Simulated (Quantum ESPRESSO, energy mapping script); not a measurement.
# NiI2: exchange couplings from total energies (isotropic strain to volume × 0.94)

How strongly do the moments of NiI2 couple under PBE+U (6 eV), QE, GBRV? The plan is to run several orders and fit a Heisenberg model.

Calculated with Quantum ESPRESSO 7.5; PBE with U = 6 eV on Ni d, ortho-atomic projectors; plane waves, U on orthogonalised atomic orbitals unless named otherwise, collinear spin, no spin–orbit coupling.

The database entry behind the starting cell differs from later determinations by our own check (an axis about 0.9 % short against later determinations), so it need not match the best structure at ambient conditions.

**1. The structure**

Symmetry: R-3m, No. 166, trigonal system. Conventional cell: a = 3.813 Å, b = 3.813 Å, c = 19.233 Å, α = 90.00°, β = 90.00°, γ = 120.00°. Ni has 6 I at 2.72 Å nearest. I has 3 Ni at 2.72 Å nearest. Farther neighbours and most contacts between anions are not listed.

This cell differs from the given one by: isotropic strain to volume × 0.94. Atoms follow the cell and are not relaxed.

The U corrects the self-interaction that lets semilocal functionals spread d and f electrons too far. Its value here is typed, not computed. These runs use Quantum ESPRESSO.

**2. Run 1 (parallel; cell A, 6 atoms)**

The parallel order is the zero of energy for this cell and mesh.

The potential files are GBRV's for PBE; pw.x takes the functional from them.

The input, pw.in:

```
&control
  calculation = 'scf'
  prefix = 'pw'
  outdir = './tmp/'
  pseudo_dir = './pseudo/'
  verbosity = 'low'
/
&system
  ibrav = 0
  nat = 6
  ntyp = 2
  ecutwfc = 45
  ecutrho = 360
  nbnd = 47
  occupations = 'smearing'
  smearing = 'fd'
  degauss = 0.00367493
  nspin = 2
  starting_magnetization(1) = 0.1111
/
&electrons
  conv_thr = 1.5e-08
  electron_maxstep = 120
  mixing_beta = 0.3
  mixing_mode = 'plain'
/
ATOMIC_SPECIES
  Ni 58.6934 Ni.upf
  I 126.9045 I.upf
CELL_PARAMETERS angstrom
  -1.90627457 3.30176440 0.00000000
  -5.71882370 -3.30176440 0.00000000
  1.90627457 1.10058813 6.41106455
ATOMIC_POSITIONS crystal
  Ni 0.50000000 0.50000000 0.00000000
  Ni 0.00000000 0.00000000 0.00000000
  I 0.50000000 0.75000000 0.75000000
  I 0.00000000 0.25000000 0.75000000
  I 0.50000000 0.25000000 0.25000000
  I 0.00000000 0.75000000 0.25000000
K_POINTS automatic
  6 4 4 0 0 0
HUBBARD {ortho-atomic}
U Ni-3d 6
```

Run with:

```sh
OMP_NUM_THREADS=1 mpirun -n 8 pw.x -nk 8 -in pw.in > pw.out
```

The program printed:

```text
Program PWSCF v.7.5 starts
[...]
unit-cell volume          =    1089.2267 (a.u.)^3
     number of atoms/cell      =            6
[...]
number of electrons       =        64.00
     number of Kohn-Sham states=           47
     kinetic-energy cutoff     =      45.0000  Ry
     charge density cutoff     =     360.0000  Ry
     scf convergence threshold =      1.5E-08
[...]
Exchange-correlation= SLA  PW   PBE  PBE
[...]
Hubbard projectors: ortho-atomic
     Hubbard parameters of DFT+U (Dudarev formulation) in eV:
[...]
atomic species   magnetization
[...]
4 Sym. Ops., with inversion, found
[...]
number of k points=    40  Fermi-Dirac smearing, width (Ry)=  0.0037
[...]
Number of occupied Hubbard levels =   16.0000
     Atomic wfc used for Hubbard projectors are orthogonalized
[...]
iteration #  1     ecut=    45.00 Ry     beta= 0.30
[...]
Number of occupied Hubbard levels =    7.9951
     total energy              =    -931.96464742 Ry
     estimated scf accuracy    <      49.02795347 Ry
     total magnetization       =     6.17 Bohr mag/cell
     absolute magnetization    =     6.48 Bohr mag/cell
     iteration #  2     ecut=    45.00 Ry     beta= 0.30
[...]
total energy              =    -946.53010357 Ry
     estimated scf accuracy    <      35.88392140 Ry
     total magnetization       =     0.16 Bohr mag/cell
     absolute magnetization    =     0.41 Bohr mag/cell
     iteration #  3     ecut=    45.00 Ry     beta= 0.30
[...]
total energy              =    -947.56275949 Ry
     estimated scf accuracy    <       6.84817919 Ry
     total magnetization       =     1.06 Bohr mag/cell
     absolute magnetization    =     1.08 Bohr mag/cell
     iteration #  4     ecut=    45.00 Ry     beta= 0.30
[...]
total energy              =    -948.52772284 Ry
     estimated scf accuracy    <       1.41984289 Ry
     total magnetization       =     4.00 Bohr mag/cell
     absolute magnetization    =     4.19 Bohr mag/cell
     iteration #  5     ecut=    45.00 Ry     beta= 0.30
[...]
total energy              =    -948.91975768 Ry
     estimated scf accuracy    <       0.29110119 Ry
     total magnetization       =     3.97 Bohr mag/cell
     absolute magnetization    =     4.03 Bohr mag/cell
     iteration #  6     ecut=    45.00 Ry     beta= 0.30
[...]
total energy              =    -948.92748992 Ry
     estimated scf accuracy    <       0.04985679 Ry
     total magnetization       =     4.00 Bohr mag/cell
     absolute magnetization    =     4.10 Bohr mag/cell
     iteration #  7     ecut=    45.00 Ry     beta= 0.30
[...]
total energy              =    -948.94058598 Ry
     estimated scf accuracy    <       0.01137115 Ry
     total magnetization       =     4.00 Bohr mag/cell
     absolute magnetization    =     4.12 Bohr mag/cell
     iteration #  8     ecut=    45.00 Ry     beta= 0.30
[...]
total energy              =    -948.94046523 Ry
     estimated scf accuracy    <       0.01320736 Ry
     total magnetization       =     4.00 Bohr mag/cell
     absolute magnetization    =     4.13 Bohr mag/cell
     iteration #  9     ecut=    45.00 Ry     beta= 0.30
[...]
total energy              =    -948.94050150 Ry
     estimated scf accuracy    <       0.00457541 Ry
     total magnetization       =     4.00 Bohr mag/cell
     absolute magnetization    =     4.12 Bohr mag/cell
     iteration # 10     ecut=    45.00 Ry     beta= 0.30
[...]
total energy              =    -948.94073077 Ry
     estimated scf accuracy    <       0.00113556 Ry
     total magnetization       =     4.00 Bohr mag/cell
     absolute magnetization    =     4.12 Bohr mag/cell
[...]
total energy              =    -948.94087925 Ry
[...]
iteration # 15     ecut=    45.00 Ry     beta= 0.30
[...]
total energy              =    -948.94087990 Ry
     estimated scf accuracy    <       0.00000095 Ry
     total magnetization       =     4.00 Bohr mag/cell
     absolute magnetization    =     4.12 Bohr mag/cell
     iteration # 16     ecut=    45.00 Ry     beta= 0.30
[...]
total energy              =    -948.94088070 Ry
     estimated scf accuracy    <       0.00000022 Ry
     total magnetization       =     4.00 Bohr mag/cell
     absolute magnetization    =     4.12 Bohr mag/cell
     iteration # 17     ecut=    45.00 Ry     beta= 0.30
[...]
total energy              =    -948.94088089 Ry
     estimated scf accuracy    <       0.00000010 Ry
     total magnetization       =     4.00 Bohr mag/cell
[...]
-0.000  0.000  0.339  0.760 -0.000
      -0.000  0.339  0.000 -0.000  0.760
     Number of occupied Hubbard levels =   16.8707
 ------ SPIN UP ------------
          k = 0.0000 0.0000 0.0000 (  5585 PWs)   bands (ev):
   -97.7404 -97.7403 -58.1817 -58.1816 -58.0822 -58.0818 -58.0817 -58.0816
    -6.6128  -5.4302  -5.3175  -5.1522   0.4206   0.4215   0.4571   0.7242
     0.8114   0.8775   1.3569   1.3836   1.3842   1.5558   2.3089   2.3352
     2.3648   4.8083   4.9653   6.6606   6.7924   6.8387   6.8413   6.8416
     6.9705   6.9709   9.2970  11.1373  11.7897  11.8617  12.2434  13.6176
    13.6512  13.6515  13.8616  15.4702  15.9330  15.9332  16.4390
          k = 0.0000 0.0000 0.1487 (  5564 PWs)   bands (ev):
   -97.7404 -97.7403 -58.1817 -58.1816 -58.0822 -58.0818 -58.0817 -58.0816
    -6.4948  -5.6193  -5.3078  -5.1703   0.4223   0.4232   0.4531   0.6810
     0.9048   0.9603   1.3720   1.3834   1.3841   1.5555   2.3885   2.6245
     2.7023   4.4924   5.1017   5.6621   6.1238   6.6024   6.6952   6.6955
     7.1108   7.1111   9.8620  11.9459  12.0060  12.3169  12.7769  13.2790
    13.7944  13.7948  14.4121  15.0471  16.1157  16.1161  16.6603
          k =-0.0000 0.0000-0.2973 (  5586 PWs)   bands (ev):
[...]
14.0168  14.0359  15.2115  15.3162  15.8937  16.1966  16.1971
          k =-0.1250-0.0722 0.0496 (  5577 PWs)   bands (ev):
[...]
13.9278  14.1043  14.1744  15.2021  15.7352  16.1785  16.5881
          k =-0.1250-0.0722 0.1982 (  5555 PWs)   bands (ev):
[...]
14.1829  14.3144  14.8292  14.8711  15.3274  15.7712  16.2772
          k =-0.1250-0.0722-0.2478 (  5565 PWs)   bands (ev):
[...]
14.2163  14.5441  14.6799  15.0896  15.1781  15.8284  16.4253
          k =-0.1250-0.0722-0.0991 (  5562 PWs)   bands (ev):
[...]
13.5812  14.0924  14.2494  14.5704  16.0019  16.2269  16.4791
          k = 0.2500 0.1443-0.0991 (  5540 PWs)   bands (ev):
[...]
14.5896  14.5897  14.8352  14.8352  16.0686  16.0687  16.7625
          k = 0.2500 0.1443 0.0496 (  5539 PWs)   bands (ev):
[...]
[... cut ...]
    14.2560  14.3584  14.8192  14.8641  14.8782  15.4726  16.1025
          k =-0.2083 0.0722 0.0496 (  5549 PWs)   bands (ev):
[...]
13.9744  14.5230  14.8461  14.8898  15.8875  16.6011  16.6931
          k =-0.2083 0.0722 0.1982 (  5556 PWs)   bands (ev):
[...]
k =-0.2083 0.0722-0.2478 (  5548 PWs)   bands (ev):
[...]
k =-0.2083 0.0722-0.0991 (  5558 PWs)   bands (ev):
[...]
k = 0.1667 0.2887-0.0991 (  5566 PWs)   bands (ev):
[...]
k = 0.1667 0.2887 0.0496 (  5556 PWs)   bands (ev):
[...]
k = 0.1667 0.2887-0.3965 (  5562 PWs)   bands (ev):
[...]
k =-0.1667 0.2887 0.0000 (  5532 PWs)   bands (ev):
[...]
k =-0.1667 0.2887 0.1487 (  5552 PWs)   bands (ev):
[...]
k =-0.1667 0.2887-0.2973 (  5540 PWs)   bands (ev):
[...]
k =-0.2917 0.2165 0.0496 (  5549 PWs)   bands (ev):
[...]
k =-0.2917 0.2165 0.1982 (  5545 PWs)   bands (ev):
[...]
k =-0.2917 0.2165-0.2478 (  5553 PWs)   bands (ev):
[...]
k =-0.2917 0.2165-0.0991 (  5548 PWs)   bands (ev):
[...]
k = 0.0833 0.4330-0.0991 (  5558 PWs)   bands (ev):
[...]
k = 0.0833 0.4330 0.0496 (  5548 PWs)   bands (ev):
[...]
k = 0.0833 0.4330-0.3965 (  5544 PWs)   bands (ev):
[...]
k = 0.2500-0.4330-0.0000 (  5532 PWs)   bands (ev):
[...]
k = 0.2500-0.4330 0.1487 (  5554 PWs)   bands (ev):
[...]
k = 0.2500-0.4330-0.2973 (  5584 PWs)   bands (ev):
[...]
k = 0.1250-0.5052 0.0496 (  5556 PWs)   bands (ev):
[...]
k = 0.1250-0.5052 0.1982 (  5548 PWs)   bands (ev):
[...]
k = 0.1250-0.5052-0.2478 (  5546 PWs)   bands (ev):
[...]
13.5308  13.5308  14.5346  14.5346  17.7860  17.7860  18.5681
          k = 0.1250-0.5052-0.0991 (  5544 PWs)   bands (ev):
[...]
13.7175  13.7175  14.3150  14.3150  17.4555  17.4555  17.9053
          k = 0.5000-0.2887-0.0991 (  5552 PWs)   bands (ev):
[...]
14.2436  14.2436  15.3735  15.3735  16.0144  16.0144  17.1301
          k = 0.5000-0.2887 0.0496 (  5562 PWs)   bands (ev):
[...]
13.4484  13.4484  14.5761  14.5761  17.5383  17.5383  18.3354
          k = 0.5000-0.2887-0.3965 (  5552 PWs)   bands (ev):
   -95.7031 -95.7031 -56.1620 -56.1619 -56.1307 -56.1307 -56.1301 -56.1301
    -5.1556  -5.1556  -4.8410  -4.8410   1.2920   1.2920   2.3748   2.3748
     2.5022   2.5022   2.6678   2.6678   3.1081   3.1081   4.9606   4.9606
     5.1215   5.1216   5.5435   5.5435   5.6203   5.6203   8.8817   8.8817
     8.9846   8.9846   9.6126   9.6126  11.8901  11.8901  12.4478  12.4478
    13.7796  13.7796  14.0119  14.0119  16.6737  16.6737  20.4282
     the Fermi energy is     7.6482 ev
!    total energy              =    -948.94088104 Ry
     estimated scf accuracy    <          5.8E-09 Ry
     smearing contrib. (-TS)   =      -0.00000051 Ry
     internal energy E=F+TS    =    -948.94088053 Ry
     The total energy is F=E-TS. E is the sum of the following terms:
     one-electron contribution =    -743.93426781 Ry
     hartree contribution      =     396.61299671 Ry
     xc contribution           =    -264.98120000 Ry
     ewald contribution        =    -336.83627157 Ry
     Hubbard energy            =       0.19786215 Ry
     total magnetization       =     4.00 Bohr mag/cell
     absolute magnetization    =     4.12 Bohr mag/cell
     convergence has been achieved in  19 iterations
=------------------------------------------------------------------------------=
   JOB DONE.
=------------------------------------------------------------------------------=
```

The job ended after 82 s (8 MPI ranks of AMD EPYC 7B13 (Zen 3), shared host; peak memory 1.7 GiB; 11 min of CPU time).

Spin moment in the sphere by atom:

```
atom  spin moment in the sphere (μB)
 Ni1                            1.51
 Ni2                            1.51
  I3                            0.15
  I4                            0.15
  I5                            0.15
  I6                            0.15
```

The run ends ferromagnetic.

**3. Order 2: compensated +−, cell A of 6 atoms**

This order reverses 4 of the 6 neighbours at 3.81 Å, 4 of the 6 neighbours at 6.60 Å and 4 of the 6 neighbours at 6.78 Å, counted for an average magnetic atom.

pw.in: that of step 2 with these lines changed.

```diff
@@ -10,6 +10,6 @@
   nat = 6
-  ntyp = 2
+  ntyp = 3
   ecutwfc = 45
   ecutrho = 360
-  nbnd = 47
+  nbnd = 45
   occupations = 'smearing'
@@ -19,2 +19,3 @@
   starting_magnetization(1) = 0.1111
+  starting_magnetization(2) = -0.1111
 /
@@ -27,3 +28,4 @@
 ATOMIC_SPECIES
-  Ni 58.6934 Ni.upf
+  Ni1 58.6934 Ni.upf
+  Ni2 58.6934 Ni.upf
   I 126.9045 I.upf
@@ -34,4 +36,4 @@
 ATOMIC_POSITIONS crystal
-  Ni 0.50000000 0.50000000 0.00000000
-  Ni 0.00000000 0.00000000 0.00000000
+  Ni1 0.50000000 0.50000000 0.00000000
+  Ni2 0.00000000 0.00000000 0.00000000
   I 0.50000000 0.75000000 0.75000000
@@ -43,2 +45,3 @@
 HUBBARD {ortho-atomic}
-U Ni-3d 6
+U Ni1-3d 6
+U Ni2-3d 6
```

The program printed:

```text
[banner, memory and clock lines left out]
Program PWSCF v.7.5 starts
[...]
unit-cell volume          =    1089.2267 (a.u.)^3
     number of atoms/cell      =            6
[...]
number of electrons       =        64.00
     number of Kohn-Sham states=           45
     kinetic-energy cutoff     =      45.0000  Ry
     charge density cutoff     =     360.0000  Ry
     scf convergence threshold =      1.5E-08
[...]
Exchange-correlation= SLA  PW   PBE  PBE
[...]
Hubbard projectors: ortho-atomic
     Hubbard parameters of DFT+U (Dudarev formulation) in eV:
[...]
atomic species   magnetization
[...]
4 Sym. Ops., with inversion, found
[...]
number of k points=    40  Fermi-Dirac smearing, width (Ry)=  0.0037
[...]
Number of occupied Hubbard levels =   16.0000
     Atomic wfc used for Hubbard projectors are orthogonalized
[...]
iteration #  1     ecut=    45.00 Ry     beta= 0.30
[...]
Number of occupied Hubbard levels =    7.9173
     total energy              =    -931.85448895 Ry
     estimated scf accuracy    <      49.26037859 Ry
     total magnetization       =    -0.00 Bohr mag/cell
     absolute magnetization    =     6.52 Bohr mag/cell
     iteration #  2     ecut=    45.00 Ry     beta= 0.30
[...]
total energy              =    -946.52069046 Ry
     estimated scf accuracy    <      36.03000236 Ry
     total magnetization       =    -0.00 Bohr mag/cell
     absolute magnetization    =     0.38 Bohr mag/cell
     iteration #  3     ecut=    45.00 Ry     beta= 0.30
[...]
total energy              =    -947.53538015 Ry
     estimated scf accuracy    <       6.97210535 Ry
     total magnetization       =     0.00 Bohr mag/cell
     absolute magnetization    =     0.89 Bohr mag/cell
[...]
total energy              =    -948.93987034 Ry
[...]
iteration # 19     ecut=    45.00 Ry     beta= 0.30
[...]
total energy              =    -948.93987038 Ry
     estimated scf accuracy    <       0.00000002 Ry
     total magnetization       =     0.00 Bohr mag/cell
     absolute magnetization    =     3.70 Bohr mag/cell
     iteration # 20     ecut=    45.00 Ry     beta= 0.30
[...]
Magnetic moment per site  (integrated on atomic sphere of radius R)
     atom   1 (R=0.295)  charge= 16.8133  magn=  1.5144
     atom   2 (R=0.295)  charge= 16.8132  magn= -1.5144
[...]
k =-0.2083 0.0722 0.1982 (  5556 PWs)   bands (ev):
[...]
k =-0.2083 0.0722-0.2478 (  5548 PWs)   bands (ev):
[...]
k =-0.2083 0.0722-0.0991 (  5558 PWs)   bands (ev):
[...]
k = 0.1667 0.2887-0.0991 (  5566 PWs)   bands (ev):
[...]
k = 0.1667 0.2887 0.0496 (  5556 PWs)   bands (ev):
[...]
k = 0.1667 0.2887-0.3965 (  5562 PWs)   bands (ev):
[...]
k =-0.1667 0.2887 0.0000 (  5532 PWs)   bands (ev):
[...]
k =-0.1667 0.2887 0.1487 (  5552 PWs)   bands (ev):
[...]
k =-0.1667 0.2887-0.2973 (  5540 PWs)   bands (ev):
[...]
k =-0.2917 0.2165 0.0496 (  5549 PWs)   bands (ev):
[...]
k =-0.2917 0.2165 0.1982 (  5545 PWs)   bands (ev):
[...]
k =-0.2917 0.2165-0.2478 (  5553 PWs)   bands (ev):
[...]
k =-0.2917 0.2165-0.0991 (  5548 PWs)   bands (ev):
[...]
k = 0.0833 0.4330-0.0991 (  5558 PWs)   bands (ev):
[...]
k = 0.0833 0.4330 0.0496 (  5548 PWs)   bands (ev):
[...]
k = 0.0833 0.4330-0.3965 (  5544 PWs)   bands (ev):
[...]
k = 0.2500-0.4330-0.0000 (  5532 PWs)   bands (ev):
[...]
k = 0.2500-0.4330 0.1487 (  5554 PWs)   bands (ev):
[...]
k = 0.2500-0.4330-0.2973 (  5584 PWs)   bands (ev):
[...]
k = 0.1250-0.5052 0.0496 (  5556 PWs)   bands (ev):
[...]
k = 0.1250-0.5052 0.1982 (  5548 PWs)   bands (ev):
[...]
k = 0.1250-0.5052-0.2478 (  5546 PWs)   bands (ev):
[...]
k = 0.1250-0.5052-0.0991 (  5544 PWs)   bands (ev):
[...]
k = 0.5000-0.2887-0.0991 (  5552 PWs)   bands (ev):
[...]
k = 0.5000-0.2887 0.0496 (  5562 PWs)   bands (ev):
[...]
13.3451  13.3790  14.4692  14.5138  17.3866
          k = 0.5000-0.2887-0.3965 (  5552 PWs)   bands (ev):
[...]
4.8759   4.8898   5.0338   5.0504   5.5230   5.5516   6.8592   6.8883
     8.8910   8.9065   9.3902   9.5343  11.8267  11.8486  12.3429  12.3442
    13.6493  13.7409  13.9164  13.9551  16.4735
     the Fermi energy is     7.5909 ev
!    total energy              =    -948.93987040 Ry
     estimated scf accuracy    <       0.00000001 Ry
     smearing contrib. (-TS)   =      -0.00000013 Ry
     internal energy E=F+TS    =    -948.93987028 Ry
     The total energy is F=E-TS. E is the sum of the following terms:
     one-electron contribution =    -743.90835305 Ry
     hartree contribution      =     396.58383873 Ry
     xc contribution           =    -264.97635553 Ry
     ewald contribution        =    -336.83627157 Ry
     Hubbard energy            =       0.19727114 Ry
     total magnetization       =    -0.00 Bohr mag/cell
     absolute magnetization    =     3.70 Bohr mag/cell
     convergence has been achieved in  20 iterations
```

Wall time 85 s (8 MPI ranks); peak memory 1.9 GiB.

Spin moment in the sphere by atom:

| atom | spin moment in the sphere (μB) |
| --- | --- |
| Ni1 | 1.51 |
| Ni2 | -1.51 |
| I3 | -0.05 |
| I4 | 0.05 |
| I5 | -0.05 |
| I6 | 0.05 |

The run ends antiferromagnetic, 6.87 meV a magnetic atom above the parallel order of its cell.

**4. Run 3 (parallel; cell B, 9 atoms)**

The parallel order again, as the reference for this cell.

The input, pw.in:

```
&control
  calculation = 'scf'
  prefix = 'pw'
  outdir = './tmp/'
  pseudo_dir = './pseudo/'
  verbosity = 'low'
/
&system
  ibrav = 0
  nat = 9
  ntyp = 2
  ecutwfc = 45
  ecutrho = 360
  nbnd = 68
  occupations = 'smearing'
  smearing = 'fd'
  degauss = 0.00367493
  nspin = 2
  starting_magnetization(1) = 0.1111
/
&electrons
  conv_thr = 2.2e-08
  electron_maxstep = 120
  mixing_beta = 0.3
  mixing_mode = 'plain'
/
ATOMIC_SPECIES
  Ni 58.6934 Ni.upf
  I 126.9045 I.upf
CELL_PARAMETERS angstrom
  -5.71882370 -3.30176440 0.00000000
  -5.71882370 3.30176440 0.00000000
  -1.90627457 -1.10058813 -6.41106455
ATOMIC_POSITIONS crystal
  Ni 0.66666667 0.66666667 0.00000000
  Ni 0.33333333 0.33333333 0.00000000
  Ni 0.00000000 0.00000000 0.00000000
  I 0.91666667 0.66666667 0.25000000
  I 0.58333333 0.33333333 0.25000000
  I 0.25000000 0.00000000 0.25000000
  I 0.41666667 0.66666667 0.75000000
  I 0.08333333 0.33333333 0.75000000
  I 0.75000000 0.00000000 0.75000000
K_POINTS automatic
  4 4 4 0 0 0
HUBBARD {ortho-atomic}
U Ni-3d 6
```

The program printed:

```text
[banner, memory and clock lines left out]
Program PWSCF v.7.5 starts
[...]
unit-cell volume          =    1633.8400 (a.u.)^3
     number of atoms/cell      =            9
[...]
number of electrons       =        96.00
     number of Kohn-Sham states=           68
     kinetic-energy cutoff     =      45.0000  Ry
     charge density cutoff     =     360.0000  Ry
[...]
The total energy is F=E-TS. E is the sum of the following terms:
     one-electron contribution =   -1115.90465048 Ry
     hartree contribution      =     594.92172937 Ry
     xc contribution           =    -397.47112944 Ry
     ewald contribution        =    -505.25440739 Ry
     Hubbard energy            =       0.29687500 Ry
     total magnetization       =     6.00 Bohr mag/cell
     absolute magnetization    =     6.18 Bohr mag/cell
     convergence has been achieved in  19 iterations
[key lines of the parts left out:]
!    total energy              =   -1423.41158364 Ry
the Fermi energy is     7.6286 ev
```

Run time: 2.2 min. Hardware: 8 MPI ranks; peak memory 2.5 GiB; 18 min of CPU time.

The run ends ferromagnetic. For each magnetic atom its energy differs from the parallel run of the first cell by -1.19 meV, an error that one common reference would have brought in.

[end of part 1 of 2]

[Logs and program files are shortened in this print: banners, set-up blocks, solver, clock and traceback lines can be left out without a mark of their own.]

[Logs are printed without paths, hosts, clocks, repeated set-up lines and the standing remarks that a program may print on its own settings, such as how far it seeks lower states.]

[Hosts, paths, dates, database ids (printed as entryN), source tags and the programs' standing remarks are cut or masked in the printed files.]

[Where a cell is said to come from a database of computed structures, the database is the Materials Project.]
